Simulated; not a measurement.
# NaNiO2: parallel and opposed starts, part 2 of 2

A self-consistent run ends on one state, which hangs on the start. Several orders of NaNiO2 are therefore started and their energies compared.

Plane-wave spin-polarised DFT; first run at PBE with U = 4.8 eV on Ni d; each input names its own settings.

So far, largest site moment (μB): step 2 (start 1: ferro ++) 0.948; step 3 (run 2 (antiferro +−)) 0.942.

## 4. Order 3, typed as antiferro q=(0,1/2,0) +−+−

Level of this step: PBE with U = 4.8 eV on Ni d; plane-wave spin-polarised DFT, collinear, default PAW files, self-consistent single point.

Wavevectors q are in fractions of the reciprocal vectors of the first cell as typed.

To compare like with like, the orbital state of the lowest run so far is carried over.

This order needs a doubled cell of 16 atoms.

input.yaml

```yaml
crystal:
  lattice:
    - [5.4021418201, 0.0, 0.0]
    - [0.0, 6.0017668448, 0.0]
    - [-1.4207968781, 0.0, 4.8016514219]
  atoms:
    - { symbol: Na, position: [0.5, 0.25, 0.5] }
    - { symbol: Na, position: [0.5, 0.75, 0.5] }
    - { symbol: Na, position: [0.5, 0.0, 0.0] }
    - { symbol: Na, position: [0.5, 0.5, 0.0] }
    - { symbol: Ni, position: [0.0, 0.25, 0.0], spin: 2.0 }
    - { symbol: Ni, position: [0.0, 0.75, 0.0], spin: -2.0 }
    - { symbol: Ni, position: [0.0, 0.0, 0.5], spin: 2.0 }
    - { symbol: Ni, position: [0.0, 0.5, 0.5], spin: -2.0 }
    - { symbol: O, position: [0.80556009, 0.22789695, 0.26238291] }
    - { symbol: O, position: [0.80556009, 0.72789695, 0.26238291] }
    - { symbol: O, position: [0.80556009, 0.02210305, 0.76238291] }
    - { symbol: O, position: [0.80556009, 0.52210305, 0.76238291] }
    - { symbol: O, position: [0.19443991, 0.27210305, 0.73761709] }
    - { symbol: O, position: [0.19443991, 0.77210305, 0.73761709] }
    - { symbol: O, position: [0.19443991, 0.47789695, 0.23761709] }
    - { symbol: O, position: [0.19443991, 0.97789695, 0.23761709] }
magnetization:
  spin_polarized: true
kpoints:
  mp_grid: { grid: [6, 5, 6] }
hamiltonian:
  xc: pbe
  hubbard:
    occupation_matrices:
      a2_more:
        matrix:
          - [0.9958, -0.0088, -0.0055, -0.0044, 0.0037]
          - [-0.0088, 0.8107, -0.1158, -0.1165, 0.051]
          - [-0.0055, -0.1158, 0.9176, -0.0739, 0.0353]
          - [-0.0044, -0.1165, -0.0739, 0.9228, 0.0323]
          - [0.0037, 0.051, 0.0353, 0.0323, 0.9797]
      a2_less:
        matrix:
          - [0.9855, -0.0552, 0.0371, -0.039, -0.033]
          - [-0.0552, 0.5868, 0.0059, -0.2786, -0.0577]
          - [0.0371, 0.0059, 0.5407, 0.0305, 0.3228]
          - [-0.039, -0.2786, 0.0305, 0.8034, -0.058]
          - [-0.033, -0.0577, 0.3228, -0.058, 0.7599]
      a3_more:
        matrix:
          - [0.9958, -0.0088, 0.0055, -0.0044, -0.0037]
          - [-0.0088, 0.8107, 0.1158, -0.1165, -0.051]
          - [0.0055, 0.1158, 0.9176, 0.0739, 0.0353]
          - [-0.0044, -0.1165, 0.0739, 0.9228, -0.0323]
          - [-0.0037, -0.051, 0.0353, -0.0323, 0.9797]
      a3_less:
        matrix:
          - [0.9855, -0.0552, -0.0371, -0.039, 0.033]
          - [-0.0552, 0.5868, -0.0059, -0.2786, 0.0577]
          - [-0.0371, -0.0059, 0.5407, -0.0305, 0.3228]
          - [-0.039, -0.2786, -0.0305, 0.8034, 0.058]
          - [0.033, 0.0577, 0.3228, 0.058, 0.7599]
    sites:
      - { site: 4, l: d, u_eff: 4.8, starting_ns: [{ spin: up, occupation_matrix: a2_more }, { spin: down, occupation_matrix: a2_less }] }
      - { site: 5, l: d, u_eff: 4.8, starting_ns: [{ spin: up, occupation_matrix: a2_less }, { spin: down, occupation_matrix: a2_more }] }
      - { site: 6, l: d, u_eff: 4.8, starting_ns: [{ spin: up, occupation_matrix: a3_more }, { spin: down, occupation_matrix: a3_less }] }
      - { site: 7, l: d, u_eff: 4.8, starting_ns: [{ spin: up, occupation_matrix: a3_less }, { spin: down, occupation_matrix: a3_more }] }
    projectors: ortho-atomic
scf:
  occupations: { method: fermi_dirac, width: 0.02 }
  lower_state_search: "off"
checkpoint:
  write: ground.run
  compress: false
  write_wavefunctions: false
  write_every: 100000
```

On the command line:

```console
$ dft run input.yaml --threads 4 --pin off --max-ram 8192MiB --backend cpu --events-out ev --progress --plain --runs-dir out
```

Numbers of over 12 decimals in the logs are rounded to 6 here.

Output:

```text
[...]
Crystal: 16 atoms, lattice volume = 155.681 Å³
Basis set: ecut = 420 eV, 3023 PW (Γ)
Bands: 99, of which v1, the nominal top of the filled ones, is band 78 counted from 1 (77 counted from 0)
Symmetry: 2 space group operations
[...]
k-points: 60 of 180 (time reversal used)
[...]
Starting moments: Σ|m| = 8 μB on 4 of 16 sites
[...]
Free energy (F): -33834.625220 eV
[...]
Internal energy: -33834.625220 eV  (E = F + TS)
E sigma→0 (E₀):  -33834.625220 eV
Fermi energy:    9.737790 eV
[...]
--- Specified on-site occupations, and those of the state reported ---
  electrons in the specified blocks: 33.2116 specified, 33.2118 found
[...]
Occupation matrices written to <dir>
[key lines of the parts left out:]
SCF converged after 21 iterations
Magnetization: -0.0000 μB (78.0000 up, 78.0000 down)
```

The job ended after 2.5 min (4 threads of Arm Neoverse V1, shared host; peak memory 1.7 GiB; 9.7 min of CPU time).

Site moment by atom:

| atom | site moment (μB) |
| --- | --- |
| Na1 | -0.003 |
| Na2 | 0.003 |
| Na3 | -0.003 |
| Na4 | 0.003 |
| Ni5 | 0.937 |
| Ni6 | -0.937 |
| Ni7 | 0.937 |
| Ni8 | -0.937 |
| O9 | -0.138 |
| O10 | 0.138 |
| O11 | -0.138 |
| O12 | 0.138 |
| O13 | 0.082 |
| O14 | -0.082 |
| O15 | -0.082 |
| O16 | 0.082 |

The run ends antiferromagnetic, with moments up to 0.937 μB, 1.24 meV an atom above the first run in free energy.

## 5. Start 4: antiferro q=(1/2,0,1/2) +−+−

The density is converged from the given moments; the state reached depends on that start.

To compare like with like, the orbital state of the lowest run so far is carried over.

The cell is doubled to 16 atoms to hold this order.

This run holds the same structure in another cell (a 5.402 → 10.804 Å, b 6.002 → 3.001 Å, c 5.007 → 6.238 Å, β 106.5 → 50.3°).

input.yaml, the sections that differ from step 4:

```yaml
crystal:
  lattice:
    - [10.8042836402, 0.0, 0.0]
    - [0.0, 3.0008834224, 0.0]
    - [3.981344942, 0.0, 4.8016514219]
  atoms:
    - { symbol: Na, position: [0.0, 0.5, 0.5] }
    - { symbol: Na, position: [0.5, 0.5, 0.5] }
    - { symbol: Na, position: [0.25, 0.0, 0.0] }
    - { symbol: Na, position: [0.75, 0.0, 0.0] }
    - { symbol: Ni, position: [0.0, 0.5, 0.0], spin: 2.0 }
    - { symbol: Ni, position: [0.5, 0.5, 0.0], spin: -2.0 }
    - { symbol: Ni, position: [0.75, 0.0, 0.5], spin: 2.0 }
    - { symbol: Ni, position: [0.25, 0.0, 0.5], spin: -2.0 }
    - { symbol: O, position: [0.27158859, 0.4557939, 0.26238291] }
    - { symbol: O, position: [0.77158859, 0.4557939, 0.26238291] }
    - { symbol: O, position: [0.02158859, 0.0442061, 0.76238291] }
    - { symbol: O, position: [0.52158859, 0.0442061, 0.76238291] }
    - { symbol: O, position: [0.72841141, 0.5442061, 0.73761709] }
    - { symbol: O, position: [0.22841141, 0.5442061, 0.73761709] }
    - { symbol: O, position: [0.97841141, 0.9557939, 0.23761709] }
    - { symbol: O, position: [0.47841141, 0.9557939, 0.23761709] }
kpoints:
  mp_grid: { grid: [3, 10, 6] }
# magnetization, hamiltonian, scf, checkpoint: as in step 4
```

Output:

```text
[...]
Crystal: 16 atoms, lattice volume = 155.681 Å³
Basis set: ecut = 420 eV, 3037 PW (Γ)
Bands: 99, of which v1, the nominal top of the filled ones, is band 78 counted from 1 (77 counted from 0)
Symmetry: 2 space group operations
[...]
k-points: 60 of 180 (time reversal used)
[...]
Starting moments: Σ|m| = 8 μB on 4 of 16 sites
[...]
Free energy (F): -33834.627640 eV
[...]
Internal energy: -33834.627640 eV  (E = F + TS)
E sigma→0 (E₀):  -33834.627640 eV
Fermi energy:    9.782374 eV
[...]
--- Specified on-site occupations, and those of the state reported ---
  electrons in the specified blocks: 33.2116 specified, 33.2146 found
[...]
Occupation matrices written to <dir>
[key lines of the parts left out:]
SCF converged after 19 iterations
Magnetization: 0.0000 μB (78.0000 up, 78.0000 down)
```

It took 1.8 min on 4 threads; peak memory 1.7 GiB.

The run ends antiferromagnetic, with moments up to 0.932 μB, 1.09 meV an atom above the first run in free energy.

## 6. The states side by side

Lowest of the starts tried; no proof of the ground state. Ranking, by row:

| typed order | final state | order kept | energy over the lowest (meV an atom) | energy (meV a magnetic atom) | largest moment (μB) | net moment (μB a cell) | atoms |
| --- | --- | --- | --- | --- | --- | --- | --- |
| ferro ++ | ferromagnetic | yes | 0 | 0 | 0.948 | 2 | 8 |
| antiferro q=(1/2,0,1/2) +-+- | antiferromagnetic | yes | 1.092 | 4.368 | 0.932 | 0 | 16 |
| antiferro +- | antiferromagnetic | yes | 1.115 | 4.46 | 0.942 | 0 | 8 |
| antiferro q=(0,1/2,0) +-+- | antiferromagnetic | yes | 1.243 | 4.973 | 0.937 | 0 | 16 |

## 7. Results

```
lowest state found                : ferromagnetic (typed ferro ++)
largest site moment in that state : 0.948 μB
net moment a cell in that state   : 2 μB
next state                        : antiferromagnetic, 4.37 meV a magnetic atom higher
```

Of the runs that finished, the ferromagnetic state from the start «ferro ++» lies lowest, with moments up to 0.948 μB, 4.4 meV a magnetic atom below the next, an antiferromagnetic state. The moments on Ni change by no more than 2 % between the orders, so they keep their size.

To bear in mind: Only 4 distinct end states were reached, which is no proof of the ground state: further patterns and wavevectors are not in the ranking. The cell is a computed entry of a database, at its computed volume; whether it is the phase that this substance takes at low temperature was not checked, so the results belong to this structure alone.

[Logs and program files are shortened in this print: banners, set-up blocks, solver, clock and traceback lines can be left out without a mark of their own.]

[Logs are printed without paths, hosts, clocks, repeated set-up lines and the standing remarks that a program may print on its own settings, such as how far it seeks lower states.]

[Hosts, paths, dates, database ids (printed as entryN), source tags and the programs' standing remarks are cut or masked in the printed files.]

[Where a cell is said to come from a database of computed structures, the database is the Materials Project.]
